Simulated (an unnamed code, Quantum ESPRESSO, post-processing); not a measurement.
# Tuning the work function of Rh(111), part 7 of 7

Aim: how a monolayer of each of several elements shifts the work function of Rh(111).

Quantum ESPRESSO 7.5; plane-wave DFT, LDA, GBRV ultrasoft pseudopotentials; geometry by the unnamed code with PAW datasets.

So far. Step 13 (SCF with pw.x, Pd overlayer): The covered face stands at 5.50 eV against 5.57 eV when clean. Step 13 (SCF with pw.x, Pd overlayer): Inside the slab this potential holds the local part of the pseudopotentials, which can be repulsive at the nuclei; only its value in the vacuum has a meaning of its own.

**14. Projections on atomic orbitals, Pd overlayer**

Pd.pdos.in reads:

```
&projwfc
  prefix = 'Pd.esm'
  outdir = './out'
  filpdos = 'Pd.pdos'
  Emin = -13.524
  Emax = -1.524
  DeltaE = 0.1
  ngauss = 0
  degauss = 0.01
/
```

On the command line:

```sh
> OMP_NUM_THREADS=1 mpirun -n 4 projwfc.x -in Pd.pdos.in > Pd.pdos.out
```

The program printed:

```text
[banner, memory and clock lines left out]
Program PROJWFC v.7.5 starts

          URL

     ./out/Pd.esm.save/

     IMPORTANT: XC functional enforced from input :
     Exchange-correlation= PZ
                           (   1   1   0   0   0   0   0)
     Any further DFT definition will be discarded
     Please, verify this is what you really want

     negative rho (up, down):  3.594E-01 0.000E+00

     Gaussian broadening (read from input): ngauss,degauss=   0    0.010000

     Calling projwave ....
     one sub-group per band group will be used

     linear algebra parallelized on   4 procs

  Problem Sizes
  natomwfc =           72
  nx       =           36
  nbnd     =           55
  nkstot   =           19
  npwx     =         1329
  nkb      =          133

     Atomic states used for projection
     (read from pseudopotential files):

     state #   1: atom   1 (Rh ), wfc  1 (l=1 m= 1)
     state #   2: atom   1 (Rh ), wfc  1 (l=1 m= 2)
     state #   3: atom   1 (Rh ), wfc  1 (l=1 m= 3)
     state #   4: atom   1 (Rh ), wfc  2 (l=2 m= 1)
     state #   5: atom   1 (Rh ), wfc  2 (l=2 m= 2)
     state #   6: atom   1 (Rh ), wfc  2 (l=2 m= 3)
     state #   7: atom   1 (Rh ), wfc  2 (l=2 m= 4)
     state #   8: atom   1 (Rh ), wfc  2 (l=2 m= 5)
     state #   9: atom   1 (Rh ), wfc  3 (l=0 m= 1)
     state #  10: atom   1 (Rh ), wfc  4 (l=1 m= 1)
     state #  11: atom   1 (Rh ), wfc  4 (l=1 m= 2)
     state #  12: atom   1 (Rh ), wfc  4 (l=1 m= 3)
     state #  13: atom   2 (Rh ), wfc  1 (l=1 m= 1)
     state #  14: atom   2 (Rh ), wfc  1 (l=1 m= 2)
     state #  15: atom   2 (Rh ), wfc  1 (l=1 m= 3)
     state #  16: atom   2 (Rh ), wfc  2 (l=2 m= 1)
     state #  17: atom   2 (Rh ), wfc  2 (l=2 m= 2)
     state #  18: atom   2 (Rh ), wfc  2 (l=2 m= 3)
     state #  19: atom   2 (Rh ), wfc  2 (l=2 m= 4)
     state #  20: atom   2 (Rh ), wfc  2 (l=2 m= 5)
     state #  21: atom   2 (Rh ), wfc  3 (l=0 m= 1)
     state #  22: atom   2 (Rh ), wfc  4 (l=1 m= 1)
     state #  23: atom   2 (Rh ), wfc  4 (l=1 m= 2)
     state #  24: atom   2 (Rh ), wfc  4 (l=1 m= 3)
     state #  25: atom   3 (Rh ), wfc  1 (l=1 m= 1)
     state #  26: atom   3 (Rh ), wfc  1 (l=1 m= 2)
     state #  27: atom   3 (Rh ), wfc  1 (l=1 m= 3)
     state #  28: atom   3 (Rh ), wfc  2 (l=2 m= 1)
     state #  29: atom   3 (Rh ), wfc  2 (l=2 m= 2)
     state #  30: atom   3 (Rh ), wfc  2 (l=2 m= 3)
     state #  31: atom   3 (Rh ), wfc  2 (l=2 m= 4)
     state #  32: atom   3 (Rh ), wfc  2 (l=2 m= 5)
     state #  33: atom   3 (Rh ), wfc  3 (l=0 m= 1)
     state #  34: atom   3 (Rh ), wfc  4 (l=1 m= 1)
     state #  35: atom   3 (Rh ), wfc  4 (l=1 m= 2)
     state #  36: atom   3 (Rh ), wfc  4 (l=1 m= 3)
     state #  37: atom   4 (Rh ), wfc  1 (l=1 m= 1)
     state #  38: atom   4 (Rh ), wfc  1 (l=1 m= 2)
     state #  39: atom   4 (Rh ), wfc  1 (l=1 m= 3)
     state #  40: atom   4 (Rh ), wfc  2 (l=2 m= 1)
     state #  41: atom   4 (Rh ), wfc  2 (l=2 m= 2)
     state #  42: atom   4 (Rh ), wfc  2 (l=2 m= 3)
     state #  43: atom   4 (Rh ), wfc  2 (l=2 m= 4)
     state #  44: atom   4 (Rh ), wfc  2 (l=2 m= 5)
     state #  45: atom   4 (Rh ), wfc  3 (l=0 m= 1)
     state #  46: atom   4 (Rh ), wfc  4 (l=1 m= 1)
     state #  47: atom   4 (Rh ), wfc  4 (l=1 m= 2)
     state #  48: atom   4 (Rh ), wfc  4 (l=1 m= 3)
     state #  49: atom   5 (Rh ), wfc  1 (l=1 m= 1)
     state #  50: atom   5 (Rh ), wfc  1 (l=1 m= 2)
     state #  51: atom   5 (Rh ), wfc  1 (l=1 m= 3)
     state #  52: atom   5 (Rh ), wfc  2 (l=2 m= 1)
     state #  53: atom   5 (Rh ), wfc  2 (l=2 m= 2)
     state #  54: atom   5 (Rh ), wfc  2 (l=2 m= 3)
     state #  55: atom   5 (Rh ), wfc  2 (l=2 m= 4)
     state #  56: atom   5 (Rh ), wfc  2 (l=2 m= 5)
     state #  57: atom   5 (Rh ), wfc  3 (l=0 m= 1)
     state #  58: atom   5 (Rh ), wfc  4 (l=1 m= 1)
     state #  59: atom   5 (Rh ), wfc  4 (l=1 m= 2)
     state #  60: atom   5 (Rh ), wfc  4 (l=1 m= 3)
     state #  61: atom   6 (Pd ), wfc  1 (l=1 m= 1)
     state #  62: atom   6 (Pd ), wfc  1 (l=1 m= 2)
     state #  63: atom   6 (Pd ), wfc  1 (l=1 m= 3)
     state #  64: atom   6 (Pd ), wfc  2 (l=2 m= 1)
     state #  65: atom   6 (Pd ), wfc  2 (l=2 m= 2)
     state #  66: atom   6 (Pd ), wfc  2 (l=2 m= 3)
     state #  67: atom   6 (Pd ), wfc  2 (l=2 m= 4)
     state #  68: atom   6 (Pd ), wfc  2 (l=2 m= 5)
     state #  69: atom   6 (Pd ), wfc  3 (l=0 m= 1)
     state #  70: atom   6 (Pd ), wfc  4 (l=1 m= 1)
     state #  71: atom   6 (Pd ), wfc  4 (l=1 m= 2)
     state #  72: atom   6 (Pd ), wfc  4 (l=1 m= 3)

[... projections of each state ...]
Lowdin Charges:

     Atom #   1: total charge =  14.9782, s =  0.3490,
     Atom #   1: total charge =  14.9782, p =  6.7950, pz=  2.1902, px=  2.3024, py=  2.3024,
     Atom #   1: total charge =  14.9782, d =  7.8342, dz2=  1.5496, dxz=  1.6422, dyz=  1.6422, dx2-y2=  1.5000, dxy=  1.5000,
     Atom #   2: total charge =  14.9964, s =  0.2957,
     Atom #   2: total charge =  14.9964, p =  6.9501, pz=  2.3230, px=  2.3135, py=  2.3135,
     Atom #   2: total charge =  14.9964, d =  7.7507, dz2=  1.5166, dxz=  1.5691, dyz=  1.5691, dx2-y2=  1.5479, dxy=  1.5479,
     Atom #   3: total charge =  14.9881, s =  0.2934,
     Atom #   3: total charge =  14.9881, p =  6.9313, pz=  2.3118, px=  2.3098, py=  2.3098,
     Atom #   3: total charge =  14.9881, d =  7.7634, dz2=  1.4828, dxz=  1.5929, dyz=  1.5929, dx2-y2=  1.5474, dxy=  1.5474,
     Atom #   4: total charge =  14.9789, s =  0.2932,
     Atom #   4: total charge =  14.9789, p =  6.9337, pz=  2.3121, px=  2.3108, py=  2.3108,
     Atom #   4: total charge =  14.9789, d =  7.7520, dz2=  1.4975, dxz=  1.5777, dyz=  1.5777, dx2-y2=  1.5495, dxy=  1.5495,
     Atom #   5: total charge =  14.9666, s =  0.2877,
     Atom #   5: total charge =  14.9666, p =  6.9072, pz=  2.3044, px=  2.3014, py=  2.3014,
     Atom #   5: total charge =  14.9666, d =  7.7717, dz2=  1.4842, dxz=  1.6108, dyz=  1.6108, dx2-y2=  1.5329, dxy=  1.5329,
     Atom #   6: total charge =  16.0223, s =  0.3369,
     Atom #   6: total charge =  16.0223, p =  6.7074, pz=  2.1529, px=  2.2773, py=  2.2773,
     Atom #   6: total charge =  16.0223, d =  8.9779, dz2=  1.8124, dxz=  1.8551, dyz=  1.8551, dx2-y2=  1.7277, dxy=  1.7277,
     Spilling Parameter:   0.0008

Note: The following floating-point exceptions are signalling: IEEE_DIVIDE_BY_ZERO IEEE_UNDERFLOW_FLAG IEEE_DENORMAL
Note: The following floating-point exceptions are signalling: IEEE_DIVIDE_BY_ZERO IEEE_UNDERFLOW_FLAG IEEE_DENORMAL
Note: The following floating-point exceptions are signalling: IEEE_DIVIDE_BY_ZERO IEEE_UNDERFLOW_FLAG IEEE_DENORMAL
Note: The following floating-point exceptions are signalling: IEEE_DIVIDE_BY_ZERO IEEE_UNDERFLOW_FLAG IEEE_DENORMAL
```

Read from the output:

- spilling of the projection: 8.00e-4

Projected DOS an atom over height of the atomic layer and energy from the Fermi level. Columns are the atomic layers from the bottom up.

Values in states/eV, 22 rows by 6 columns, each cell a mean:
```
0.33 0.21 0.28 0.27 0.38 0.33
0.87 0.96 0.99 0.87 0.74 0.25
2.03 2.21 2.15 2.15 1.93 0.93
1.80 1.19 1.02 1.17 1.79 1.29
1.80 1.49 1.16 1.24 1.69 1.93
2.04 1.16 1.43 1.09 1.36 1.89
1.75 1.17 1.68 1.55 1.34 2.62
1.64 1.06 1.12 1.15 1.07 2.07
2.40 1.56 1.43 1.45 1.52 2.32
2.00 1.91 2.12 2.17 1.93 2.56
1.52 1.87 1.77 1.84 1.81 1.91
1.12 1.31 1.38 1.36 1.36 1.49
1.15 1.22 1.34 1.28 1.26 1.59
1.18 1.29 1.16 1.11 1.36 1.46
1.45 1.94 1.26 1.52 1.81 1.48
0.90 2.03 1.91 2.03 1.80 0.66
0.43 1.38 1.54 1.54 0.93 0.25
0.11 0.39 0.51 0.50 0.27 0.08
0.05 0.09 0.10 0.10 0.08 0.04
0.05 0.10 0.13 0.12 0.09 0.04
0.02 0.04 0.05 0.05 0.03 0.01
0.01 0.01 0.02 0.02 0.01 0.00
```
Columns: height of the atomic layer (Å) from -5.55 to 5.55; rows upwards: energy from the Fermi level (eV) from -8 to 1.4.

The atomic orbitals miss 0.1 % of the occupied states; for empty states the projections can miss much more.

**15. The series side by side**

Against the clean face, with Pauling's electronegativity for orientation:

```
overlayer  electronegativity  height over the top plane (Å)  change of work function (eV)  step from the unnamed code's dipole (eV)
       Ag               1.93                           2.46                         -0.42                           -0.44
       Pd                2.2                           2.30                         -0.07                           -0.10
```

All levels:

```
level  covered face (eV)  bare face (eV)  unnamed, covered face (eV)  dipole by the unnamed code (e Å)  CPU time (s)
clean              5.572           5.574                      5.164                -2.30e-4         270.9
   Cu                  -               -                      4.691                 0.01565         549.6
   Ag              5.154           5.542                      4.726                 0.01502         579.9
   Au                  -               -                        5.2               -0.001226          3702
   Pd                5.5           5.548                      5.048                0.003069         390.3
```

**16. A check by hand**

Under Ag the faces differ by -0.39 eV. By the Helmholtz relation p = −Δφ A/180.95 = +0.0134 e Å a cell, or +0.06 D; the unnamed code's dipole is +0.0150 e Å.

**17. What came out**

| Quantity | Value |
| --- | --- |
| work function of the clean face | 5.57 eV |
| change under Ag | -0.42 eV |
| change under Pd | -0.07 eV |

What this shows: On a clean face of 5.57 eV the changes run from -0.42 eV (Ag) to -0.07 eV (Pd) (LDA, GBRV ultrasoft). Of 4 overlayers planned, 2 are shown; the others were not run or did not converge. The bare face moves by 0.03 eV over the row; it should not move at all, so the changes above are uncertain by about as much. Full 1×1 monolayers on one site are model structures; at this coverage neighbours depolarise each other, and real layers may take other sites or reconstruct. The upper layers were relaxed under PBE at the tabulated lattice constant. Spin-orbit coupling is left out; depending on the atoms that carry the levels of interest, it can split and shift them by tenths of an eV to an eV or more.

Calculation against experiment:

| quantity | measured | LDA, GBRV ultrasoft, clean |
| --- | --- | --- |
| work function (clean (111) face) (eV) | 5.46 | 5.57 (+0.11 eV) |

Measured values from arxiv:1902.07811 (2019).

Verdict: The work function is off by +0.11 eV: good agreement. The grades are ours: good and fair within 3 and 7 % for the work function. Other measurements of the same face can differ from the value quoted by 0.1 to 0.2 eV.

[Logs are printed without paths, hosts, clocks, repeated set-up lines and the standing remarks that a program may print on its own settings, such as how far it seeks lower states.]

[Hosts, paths, dates, database ids (printed as entryN), source tags and the programs' standing remarks are cut or masked in the printed files.]

[Maps of the electrostatic potential energy from the unnamed code leave out the sawtooth potential of an applied field or a dipole correction, so their vacuum need not be flat; planar profiles and work functions include it.]
